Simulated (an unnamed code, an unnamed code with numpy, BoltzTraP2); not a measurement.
# Band extrema and thermoelectric coefficients of SrAlGeH, part 3 of 4

Aim: where do the bands of SrAlGeH have their extrema, how heavy are electrons and holes, and what Seebeck coefficient follows?

unnamed code; DFT LDA, scalar-relativistic, plane waves, PAW.

So far. Step 6 (Band mesh and path): On this path the gap is indirect, 0.53 eV, with the valence top at A and the conduction bottom between L and M. The least direct gap is 1.43 eV. Step 9 (Effective masses): The refined gap is 0.466 eV, 75 meV under the value on the ground-state mesh, which misses an extremum.

### 10. Transport from the interpolated bands

The bands are interpolated by star functions and summed on a fine mesh. With rigid bands and one relaxation time τ, the Seebeck coefficient is free of τ and the conductivities scale with it.

This step: DFT LDA, scalar-relativistic, plane waves, PAW (unnamed code with numpy post-processing).

Numbers from this step:

```yaml
hole_density_of_states_mass_at_300_k: 0.395 m_e, all valleys
electron_density_of_states_mass_at_300_k: 0.991 m_e, all valleys; rough where light
gap_used: 0.4663 eV
```

Rigid bands, constant relaxation time; rows that the mesh does not resolve are left out; y agrees with x. Transport, by row, the first 40 of 48 rows:

```
T (K)  doping (cm^-3, + holes)  mu - E_VBM (eV)  S x (uV/K)  S z (uV/K)  sigma/tau x (1/(Ω m s))  sigma/tau z (1/(Ω m s))  kappa_e/tau x (W/(m K s))  kappa_e/tau z (W/(m K s))  S² sigma/tau x (W/(m K² s))  S² sigma/tau z (W/(m K² s))  R_H, B along z (cm³/C)  Lorenz number (1e-8 V²/K²)  conductivity mass (m_e)  minority/majority carriers  mean S with tau ~ 1/DOS (uV/K)
  300                 -1.00e21           0.7484       -33.8       -36.5                  1.07e20                  2.44e19                    7.53e14                    1.78e14                      1.23e11                      3.24e10                -0.00419                        2.35                    0.353                    1.70e-15                           -20.7
  300                 -3.00e20            0.601       -80.1       -63.2                  3.78e19                  9.61e18                    2.45e14                    6.43e13                      2.43e11                      3.83e10                 -0.0141                        2.16                    0.298                    1.70e-12                           -46.9
  300                 -1.00e20           0.5312      -136.8      -114.9                  1.37e19                  4.23e18                    8.68e13                    2.44e13                      2.56e11                      5.58e10                 -0.0418                        2.09                    0.268                    7.40e-11                           -79.9
  300                 -3.00e19           0.4808      -218.4      -198.6                  4.25e18                  1.44e18                    2.60e13                    7.54e12                      2.03e11                      5.69e10                  -0.139                        1.99                    0.255                     1.70e-9                          -157.1
  300                 -1.00e19           0.4461      -305.5      -286.9                  1.43e18                  5.00e17                    8.56e12                    2.51e12                      1.34e11                      4.11e10                  -0.416                        1.94                    0.251                     2.00e-8                          -243.2
  300                 -3.00e18           0.4127      -406.4      -388.3                  4.32e17                  1.52e17                    2.56e12                    7.53e11                      7.14e10                      2.29e10                   -1.39                        1.92                     0.25                     2.40e-7                          -343.8
  300                 -1.00e18           0.3837      -500.3      -482.3                  1.44e17                  5.08e16                    8.51e11                    2.51e11                      3.61e10                      1.18e10                   -4.16                        1.92                    0.249                     2.20e-6                          -437.5
  300                 -1.00e17           0.3238      -698.1      -679.9                  1.44e16                  5.09e15                    8.69e10                    2.67e10                       7.03e9                       2.35e9                   -41.6                        1.97                    0.249                     2.30e-4                          -634.5
  300                  1.00e17           0.1067       582.9       562.6                  6.80e15                  6.19e15                    4.68e10                    3.37e10                       2.31e9                       1.96e9                      62                        2.15                    0.427                     2.30e-4                           509.5
  300                  1.00e18            0.046       387.2         366                  6.78e16                  6.14e16                    4.30e11                    3.24e11                      1.02e10                       8.22e9                    6.21                           2                    0.429                     2.20e-6                           313.4
  300                  3.00e18           0.0151       296.3       274.6                  2.02e17                  1.81e17                    1.29e12                    9.73e11                      1.78e10                      1.36e10                    2.07                        2.03                    0.433                     2.20e-7                           223.5
  300                  1.00e19          -0.0245       204.2       181.6                  6.66e17                  5.70e17                    4.36e12                    3.23e12                      2.78e10                      1.88e10                   0.619                        2.09                    0.444                     1.40e-8                             135
  300                  3.00e19          -0.0736       134.3         112                  1.97e18                  1.51e18                    1.33e13                    9.28e12                      3.55e10                      1.90e10                   0.205                        2.19                    0.466                    7.00e-10                            75.5
  300                  1.00e20          -0.1597        77.2        58.8                  6.50e18                  3.98e18                    4.49e13                    2.68e13                      3.87e10                      1.37e10                  0.0592                        2.29                    0.498                    7.60e-12                            35.8
  300                  3.00e20          -0.2905        42.2        37.6                  1.80e19                  8.77e18                    1.29e14                    6.50e13                      3.22e10                      1.24e10                  0.0166                         2.4                    0.565                    1.60e-14                            11.8
  300                  1.00e21          -0.4963        36.9        37.6                  5.18e19                  2.46e19                    3.81e14                    1.85e14                      7.05e10                      3.48e10                 0.00793                        2.46                    0.659                    1.70e-18                             6.9
  600                 -1.00e21            0.741       -66.3         -78                  1.04e20                  2.48e19                    1.35e15                    3.85e14                      4.59e11                      1.51e11                 -0.0042                        2.19                    0.362                     1.30e-8                           -39.5
  600                 -3.00e20           0.5823      -136.7      -124.7                  3.59e19                  8.97e18                    4.11e14                    1.15e14                      6.71e11                      1.40e11                 -0.0141                        1.93                    0.314                     9.00e-7                           -93.5
  600                 -1.00e20           0.4942      -215.7      -195.6                  1.27e19                  3.48e18                    1.40e14                    3.94e13                      5.89e11                      1.33e11                 -0.0423                        1.85                    0.294                     1.50e-5                          -157.3
  600                 -3.00e19           0.4197      -311.8      -289.4                  3.89e18                  1.12e18                    4.28e13                    1.22e13                      3.78e11                      9.40e10                  -0.141                        1.83                    0.285                     2.10e-4                          -247.5
  600                 -1.00e19           0.3593      -402.8      -378.4                  1.31e18                  3.84e17                    1.54e13                    4.81e12                      2.12e11                      5.50e10                   -0.42                        1.98                    0.282                       0.002                          -333.5
  600                 -3.00e18           0.2968      -491.8      -450.9                  4.06e17                  1.21e17                    8.41e12                    3.90e12                      9.81e10                      2.47e10                   -1.34                         3.7                    0.278                       0.022                          -386.8
  600                 -1.00e18            0.247      -501.2      -378.9                  1.66e17                  5.39e16                    1.17e13                    6.55e12                      4.16e10                       7.74e9                   -2.94                        12.9                        -                        0.15                          -243.5
  600                 -1.00e17           0.2035      -306.2       -47.7                  9.34e16                  3.92e16                    1.86e13                    8.64e12                       8.76e9                     89300000                   -3.03                        33.7                        -                         0.8                           107.9
  600                  1.00e17           0.1922      -205.4        60.6                  8.68e16                  4.01e16                    1.98e13                    8.46e12                       3.66e9                       1.47e8                   -2.21                        37.5                        -                         0.8                           189.3
  600                  1.00e18           0.1484       200.5       326.9                  9.97e16                  6.28e16                    1.75e13                    5.77e12                       4.01e9                       6.70e9                    1.74                        25.9                        -                        0.15                           333.7
  600                  3.00e18           0.0975       353.5       353.1                  2.08e17                  1.47e17                    1.03e13                    3.72e12                      2.60e10                      1.84e10                    1.69                        7.17                     0.46                       0.021                           309.9
  600                  1.00e19           0.0314       301.9       273.9                  6.53e17                  4.62e17                    1.06e13                    5.79e12                      5.95e10                      3.46e10                    0.59                        2.55                    0.479                      0.0018                           223.1
  600                  3.00e19          -0.0383       220.9         192                  1.93e18                  1.29e18                    2.57e13                    1.54e13                      9.43e10                      4.76e10                   0.197                        2.16                    0.492                     1.60e-4                           143.7
  600                  1.00e20          -0.1391       141.1       118.2                  6.30e18                  3.66e18                    8.47e13                    4.89e13                      1.26e11                      5.11e10                  0.0571                        2.24                     0.52                     6.80e-6                            73.8
  600                  3.00e20          -0.2751        89.7        82.2                  1.75e19                  8.68e18                    2.59e14                    1.38e14                      1.41e11                      5.86e10                  0.0177                         2.5                     0.58                     1.60e-7                            27.5
  600                  1.00e21          -0.4814        70.3        79.1                  5.10e19                  2.48e19                    7.73e14                    4.32e14                      2.52e11                      1.56e11                 0.00809                         2.6                    0.667                    9.00e-10                             6.8
  900                 -1.00e21           0.7257       -96.5      -123.1                  1.00e20                  2.58e19                    1.81e15                    6.27e14                      9.33e11                      3.91e11                -0.00422                        2.08                    0.374                     3.90e-6                           -58.3
  900                 -3.00e20            0.551      -177.7      -180.2                  3.39e19                  8.56e18                    5.46e14                    1.84e14                      1.07e12                      2.78e11                 -0.0142                        1.86                    0.333                     1.20e-4                            -130
  900                 -1.00e20           0.4404        -263        -256                  1.18e19                  3.10e18                    1.91e14                    6.57e13                      8.16e11                      2.03e11                 -0.0425                        1.87                    0.317                      0.0015                          -205.1
  900                 -3.00e19            0.339      -353.1      -332.5                  3.69e18                  1.00e18                    8.73e13                    3.66e13                      4.60e11                      1.11e11                  -0.136                         2.8                    0.308                       0.019                            -271
  900                 -1.00e19            0.261      -381.6      -303.7                  1.48e18                  4.36e17                    1.01e14                    5.02e13                      2.16e11                      4.03e10                  -0.306                        8.24                        -                        0.13                          -202.7
  900                 -3.00e18           0.2094      -300.5        -138                  9.08e17                  3.13e17                    1.43e14                    6.46e13                      8.20e10                       5.97e9                  -0.365                        18.3                        -                         0.5                           -21.5
  900                 -1.00e18           0.1914      -237.3       -52.9                  8.08e17                  3.03e17                    1.57e14                    6.63e13                      4.55e10                       8.47e8                  -0.319                        22.1                        -                        0.79                              50
  900                 -1.00e17            0.183      -201.9       -12.4                  7.76e17                  3.03e17                    1.63e14                    6.62e13                      3.16e10                     46600000                   -0.28                        23.5                        -                        0.98                            80.4
```

Mean of the diagonal. Seebeck coefficient against p-type doping:

```
p-type doping (cm^-3)  300 K (μV/K)  600 K (μV/K)  900 K (μV/K)
               1.0e17           576          -117          -130
               1.0e18           380           243         -90.8
               3.0e18           289           353          -3.8
               1.0e19           197           292           191
               3.0e19           127           211           251
               1.0e20          71.1           134           191
               3.0e20          40.7          87.2           138
               1.0e21          37.1          73.2           111
```

The density of states has structure finer than the step of the table below, so its rows give means over 0.1 eV, whole bins alone (the curve runs from -1.5 to 1.96 eV). Peaks (eV: height): -1.40: 2.78, -0.84: 3.72.

The density of states by energy, zero at the valence-band maximum; means over each step:

energy (eV), density of states (states/eV/cell) and a bar:
```
     -1.4       2.60 #########################
     -1.3       2.42 #######################
     -1.2       2.58 #########################
     -1.1       2.69 ##########################
     -1.0       2.81 ###########################
     -0.9       3.12 ##############################
     -0.8       2.62 #########################
     -0.7       0.96 #########
     -0.6       0.56 #####
     -0.5       0.38 ####
     -0.4       0.24 ##
     -0.3       0.15 #
     -0.2       0.10 #
     -0.1       0.05 
      0.0       0.01 
      0.1       0.00 
      0.2       0.00 
      0.3       0.00 
      0.4       0.00 
      0.5       0.08 #
      0.6       0.27 ###
      0.7       0.36 ###
      0.8       0.44 ####
      0.9       0.55 #####
      1.0       0.83 ########
      1.1       0.95 #########
      1.2       1.02 ##########
      1.3       1.15 ###########
      1.4       1.26 ############
      1.5       1.31 #############
      1.6       1.50 ##############
      1.7       1.66 ################
      1.8       1.77 #################
      1.9       1.79 #################
```

The hot, lightly doped rows show conduction by both carriers. Its onset is set by the gap, which a semilocal level does not get right.

Settings: bands on 18×18×12 points, 2233 star functions (5 a point), sums on 90×90×70; no shift of the gap.

The thermal density-of-states mass of electrons, 0.99 mₑ, agrees with 0.93 mₑ from the curvature and the valley count.

Measured cost of this study's runs, whether or not they are used above (unnamed code, LDA, SrAlGeH, 4 atoms, cutoff 420 eV), all on 2 threads of Intel Xeon Platinum 8488C (Sapphire Rapids), shared host:

| run | k-mesh | dense mesh | runs | wall time |
| --- | --- | --- | --- | --- |
| SCF | 6×6×4 | – | 1 | 2.3 s |
| cell relaxation | 9×9×6 | – | 1 | 29 s |
| cell relaxation | 12×12×8 | – | 2 | 13 to 25 s each |
| SCF | 12×12×8 | – | 1 | 9.3 s |
| SCF, dense-mesh levels and bands, from a saved state | 12×12×8 | 18×18×12 | 1 | 22 s |
| SCF and states at listed k-points, from a saved state | 12×12×8 | – | 3 | 6.7 to 14 s each |

(Continued in part 4 of 4.)

[Launcher and loader lines and one remark on files are left out of these logs.]

[Logs are printed without paths, hosts, clocks, repeated set-up lines and the standing remarks that a program may print on its own settings, such as how far it seeks lower states.]

[Hosts, paths, dates, database ids (printed as entryN), source tags and the programs' standing remarks are cut or masked in the printed files.]
